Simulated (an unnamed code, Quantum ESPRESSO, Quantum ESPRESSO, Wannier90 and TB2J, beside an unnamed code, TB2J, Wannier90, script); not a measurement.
## TB2J couplings of AlFe against the force theorem without a model

Aim: the exchange couplings of AlFe from a Wannier model by TB2J, checked against a sum over the plane-wave states themselves.

Calculated with Quantum ESPRESSO, Wannier90 and TB2J, beside the unnamed code; PBE, plane waves, collinear spins.

This account leaves out most program logs.

In doubt: couplings from runs with rigid moments are approximate, which would bear on exchange couplings and what follows from them.

## 1. Starting point

It takes space group Pm-3m (No. 221, cubic). The conventional cell has a = 2.910 Å, b = 2.910 Å, c = 2.910 Å, α = 90.00°, β = 90.00°, γ = 90.00°. Nearest to Al lie 8 Fe at 2.52 Å. Nearest to Fe lie 8 Al at 2.52 Å. Farther neighbours are not listed.

The cell is taken from the Crystallography Open Database. 

## 2. Collinear state

Isotropic couplings come from the two spin channels of a collinear state, so this run has no spin–orbit coupling. It also sets the energy scale for the windows.

Starting order: parallel moments.

File scf.in:

```
&control
  calculation = 'scf', prefix = 'w', outdir = './tmp', pseudo_dir = './pseudo'
/
&system
  ibrav = 0, nat = 2, ntyp = 2
  ecutwfc = 77
  occupations = 'smearing', smearing = 'fd', degauss = 0.003675
  nbnd = 20
  nspin = 2
  starting_magnetization(2) = 0.262
/
&electrons
  conv_thr = 1e-09, mixing_beta = 0.4, mixing_mode = 'plain', electron_maxstep = 100
/
CELL_PARAMETERS angstrom
 2.91000000 0.00000000 0.00000000
 0.00000000 2.91000000 0.00000000
 0.00000000 0.00000000 2.91000000
ATOMIC_SPECIES
 Al 1.0 Al.upf
 Fe 1.0 Fe.upf
ATOMIC_POSITIONS crystal
 Al 0.00000000 0.00000000 0.00000000
 Fe 0.50000000 0.50000000 0.50000000
K_POINTS automatic
 7 7 7 0 0 0
```

Started as:

```
> OMP_NUM_THREADS=1 mpirun -n 2 pw.x -nk 2 -in scf.in > scf.out
```

This step gave:

```
Fermi energy           : 13.59 eV
magnetization          : 0.82 μB
absolute magnetization : 0.99 μB
```

Spin moment in the sphere by atom:

| atom | spin moment in the sphere (μB) |
| --- | --- |
| Al1 | -0.045 |
| Fe2 | 0.892 |

The largest moment ends at 0.89 μB, far under the largest typed one.

## 3. States on the Wannier mesh

This interface needs every point of a uniform mesh, without symmetry, and many empty states for the outer window.

File nscf.in:

```
&control
  calculation = 'nscf', prefix = 'w', outdir = './tmp', pseudo_dir = './pseudo', verbosity = 'low'
/
&system
  ibrav = 0, nat = 2, ntyp = 2
  ecutwfc = 77
  occupations = 'smearing', smearing = 'fd', degauss = 0.003675
  nbnd = 32
  nspin = 2
  starting_magnetization(2) = 0.262
  nosym = .true., noinv = .true.
/
&electrons
  conv_thr = 1e-09, mixing_beta = 0.4, mixing_mode = 'plain', electron_maxstep = 100, diago_full_acc = .true.
/
CELL_PARAMETERS angstrom
 2.91000000 0.00000000 0.00000000
 0.00000000 2.91000000 0.00000000
 0.00000000 0.00000000 2.91000000
ATOMIC_SPECIES
 Al 1.0 Al.upf
 Fe 1.0 Fe.upf
ATOMIC_POSITIONS crystal
 Al 0.00000000 0.00000000 0.00000000
 Fe 0.50000000 0.50000000 0.50000000
K_POINTS crystal
125
 0.0000000000 0.0000000000 0.0000000000 0.00800000
 0.0000000000 0.0000000000 0.2000000000 0.00800000
 0.0000000000 0.0000000000 0.4000000000 0.00800000
 ... (the rest of the uniform mesh)
```

Started as:

```
> OMP_NUM_THREADS=1 mpirun -n 2 pw.x -nk 2 -in nscf.in > nscf.out
```

## 4. The interface to Wannier90, spin up

Overlaps and projections are written for Wannier90; the same call with spin_component = 'down' serves the other channel.

File pw2wan.in:

```
&inputpp
  outdir = './tmp', prefix = 'w', seedname = 'w_up'
  write_mmn = .true., write_amn = .true., spin_component = 'up'
/
```

Started as:

```
> OMP_NUM_THREADS=1 mpirun -n 2 pw2wannier90.x -in pw2wan.in > pw2wannier90_up.out
```

## 5. Subspace and localisation, spin up

Wannier90 first disentangles the subspace, then fixes the gauge.

File w_up.win:

```
num_wann = 13
num_bands = 28
exclude_bands = 1-4
dis_win_max = 52.66
dis_froz_max = 16.59
dis_num_iter = 200
dis_conv_tol = 1e-7
dis_mix_ratio = 0.8
num_iter = 100
conv_tol = 1e-6
conv_window = 4
num_print_cycles = 50
guiding_centres = true
write_hr = true
write_xyz = true
begin projections
f=0.000000,0.000000,0.000000:s;p
f=0.500000,0.500000,0.500000:s;p;d
end projections
begin unit_cell_cart
ang
 2.91000000 0.00000000 0.00000000
 0.00000000 2.91000000 0.00000000
 0.00000000 0.00000000 2.91000000
end unit_cell_cart
begin atoms_frac
Al 0.00000000 0.00000000 0.00000000
Fe 0.50000000 0.50000000 0.50000000
end atoms_frac
mp_grid = 5 5 5
begin kpoints
 0.0000000000 0.0000000000 0.0000000000
 0.0000000000 0.0000000000 0.2000000000
 0.0000000000 0.0000000000 0.4000000000
 ... (the rest of the uniform mesh)
end kpoints
```

Started as:

```
> OMP_NUM_THREADS=1 mpirun -n 2 wannier90.x w_up > wannier90_up.out
```

This step gave:

| Quantity | Value |
| --- | --- |
| gauge-invariant spread | 9.199 Å² |
| diagonal spread | 0.008563 Å² |
| off-diagonal spread | 3.000 Å² |
| total spread | 12.21 Å² |

Interpolated by postw90 (geninterp) along a path through the zone, the model misses the run's bands near the Fermi energy by 22 meV r.m.s. (99 meV at most).

## 6. Wannier90, spin down

w_dn.win is the same file as w_up.win; the overlaps are those of the other spin channel.

Started as:

```
> OMP_NUM_THREADS=1 mpirun -n 2 wannier90.x w_dn > wannier90_dn.out
```

Numbers from this step:

```
gauge-invariant spread : 9.228 Å²
diagonal spread        : 0.005125 Å²
off-diagonal spread    : 2.803 Å²
total spread           : 12.04 Å²
```

Interpolated by postw90 (geninterp) along a path through the zone, the model misses the run's bands near the Fermi energy by 24 meV r.m.s. (109 meV at most).

## 7. Couplings by TB2J, mesh 9×9×9

TB2J builds Green's functions from the two spin models and rotates the on-site exchange splitting of each magnetic atom.

Started as:

```
> OMP_NUM_THREADS=1 wann2J.py --posfile POSCAR --efermi 13.5916 --kmesh 9 9 9 --elements Fe --prefix_up w_up --prefix_down w_dn --emin -11.6 --nz 60 --rcut 8 --np 1 --output_path TB2J_results > tb2j.out
```

exchange.out, its first lines:

```text
==========================================================================================
Information:
Exchange parameters generated by TB2J 0.9.22
 Input from collinear Wannier90 data.
 Tight binding data from ./.
 Prefix of wannier function files:w_up and w_dn.
Warning: Please check if the noise level of Wannier function Hamiltonian to make sure it is much smaller than the exchange values.

Wannier90 WS interpolation: global ndegen Wigner-Seitz weights (scheme 1).

==========================================================================================
Cell (Angstrom):
2.91000000  0.00000000  0.00000000
0.00000000  2.91000000  0.00000000
0.00000000  0.00000000  2.91000000

==========================================================================================
Atoms:
(Note: charge and magmoms only count the wannier functions.)
Atom number        x             y             z       w_charge  w_magmom
Al1             0.00000000    0.00000000    0.00000000    2.1690   -0.0769
Fe1             1.45500000    1.45500000    1.45500000    8.9247    0.8094
Total                                                    11.0936    0.7325

==========================================================================================
Orbitals used in decomposition:
The name of the orbitals for the decomposition:
Fe1 : ['orb_1', 'orb_2', 'orb_3', 'orb_4', 'orb_5', 'orb_6', 'orb_7', 'orb_8', 'orb_9']

==========================================================================================
Exchange:
    i      j          R        J_iso(meV)          vector          distance(A)
----------------------------------------------------------------------------------------
   Fe1   Fe1   ( -1,   0,   0) -0.9888   (-2.910,  0.000,  0.000)  2.910
J_iso: -0.9888
Combined J tensor (meV) [J = Jiso*I + DMI_antisymmetric + Jani_symmetric]:
[[-0.989  0.     0.   ]
 [ 0.    -0.989  0.   ]
 [ 0.     0.    -0.989]]
----------------------------------------------------------------------------------------
   Fe1   Fe1   (  0,  -1,   0) 25.2423   ( 0.000, -2.910,  0.000)  2.910
J_iso: 25.2423
Combined J tensor (meV) [J = Jiso*I + DMI_antisymmetric + Jani_symmetric]:
[[25.242  0.     0.   ]
 [ 0.    25.242  0.   ]
 [ 0.     0.    25.242]]
----------------------------------------------------------------------------------------
   Fe1   Fe1   (  0,   0,  -1) 39.3835   ( 0.000,  0.000, -2.910)  2.910
J_iso: 39.3835
Combined J tensor (meV) [J = Jiso*I + DMI_antisymmetric + Jani_symmetric]:
[[39.384  0.     0.   ]
 [ 0.    39.384  0.   ]
 [ 0.     0.    39.384]]
----------------------------------------------------------------------------------------
   Fe1   Fe1   (  0,   0,   1) 39.3835   ( 0.000,  0.000,  2.910)  2.910
J_iso: 39.3835
Combined J tensor (meV) [J = Jiso*I + DMI_antisymmetric + Jani_symmetric]:
[[39.384  0.     0.   ]
 [ 0.    39.384  0.   ]
 [ 0.     0.    39.384]]
```

## 8. The force theorem without a model

The same theorem can be summed over the plane-wave states with the whole exchange field, which needs no model and serves as the reference.

File input.yaml:

```yaml
crystal:
  lattice:
    - [2.91, 0.0, 0.0]
    - [0.0, 2.91, 0.0]
    - [0.0, 0.0, 2.91]
  atoms:
    - { symbol: Al, position: [0.0, 0.0, 0.0] }
    - { symbol: Fe, position: [0.5, 0.5, 0.5], spin: 2.8 }
magnetization:
  spin_polarized: true
kpoints:
  mp_grid: { grid: [7, 7, 7] }
scf:
  occupations: { method: fermi_dirac, width: 0.1 }
  max_iter: 120
hamiltonian:
  xc: pbe
output:
  eigenstates:
    nscf_kmesh: { grid: [9, 9, 9] }
    top_band: c28
    exchange_couplings: { magnetic: [{ species: Fe }], moments: rigid }
```

Started as:

```
> dft run input.yaml --threads 2 --pin off --max-ram 5120MiB --backend cpu --events-out ev --progress --plain --runs-dir out
```

The job ended after 2.9 s (2 threads; peak memory 0.28 GiB).

Both sets by shell (meV; means, or a range where the pairs of a shell differ clearly):

| pair | distance (Å) | pairs | TB2J | without a model |
| --- | --- | --- | --- | --- |
| Fe-Fe | 2.910 | 6 | -0.989 to 39.4 | 3.74 |
| Fe-Fe | 4.115 | 12 | 1.36 to 19.7 | -0.385 |
| Fe-Fe | 5.040 | 8 | -1.31 to 1.24 | 0.471 |
| Fe-Fe | 5.820 | 6 | -4.93 to 1.91 | -0.193 |
| Fe-Fe | 6.507 | 24 | -4.30 to 1.26 | -0.0944 |

## 9. Outcome

```
J of Fe-Fe at 2.910 Å, TB2J (E = −Σ J e·e, ordered pairs) : -0.989 to 39.4 meV
J of Fe-Fe at 2.910 Å, without a model                    : 3.74 meV
r.m.s. difference over the listed pairs                   : 752 % of the reference
```

**Reading.** For the strongest shell of the reference, Fe-Fe at 2.910 Å, TB2J gives -0.989 to 39.4 meV and the sum without a model 3.74 meV; over all listed pairs the two differ by 752 % of the reference (r.m.s.). Bonds that the symmetry of this state makes equal differ in TB2J by up to 103 % of its largest coupling, so the Wannier model or TB2J's handling of it breaks the symmetry, and the couplings can't be used. TB2J takes the on-site part of the exchange splitting and leaves out spin-dependent hoppings, so its couplings hang on the Wannier functions; known faults of TB2J with misplaced Wannier centres can add to a miss. The reference is free of that choice, but its convergence in the mesh wasn't tested. Potentials (norm-conserving and PAW), meshes and smearings (0.05 and 0.1 eV) differ too, and the largest site moments are 0.89 and 0.76 μB. Both rotate rigid moments at a frozen potential, which can miss size and sign. The typed state was kept; it was not shown to be the lowest, and a real sample may order otherwise.

[Logs and program files are shortened in this print: banners, set-up blocks, solver, clock and traceback lines can be left out without a mark of their own.]

[Logs are printed without paths, hosts, clocks, repeated set-up lines and the standing remarks that a program may print on its own settings, such as how far it seeks lower states.]

[Hosts, paths, dates, database ids (printed as entryN), source tags and the programs' standing remarks are cut or masked in the printed files.]

[Where a cell is said to come from a database of computed structures, the database is the Materials Project.]

[Lattice constants of own cells that a recipe calls measured were typed without a cited source.]

[This study's Quantum ESPRESSO runs used version 7.5.]
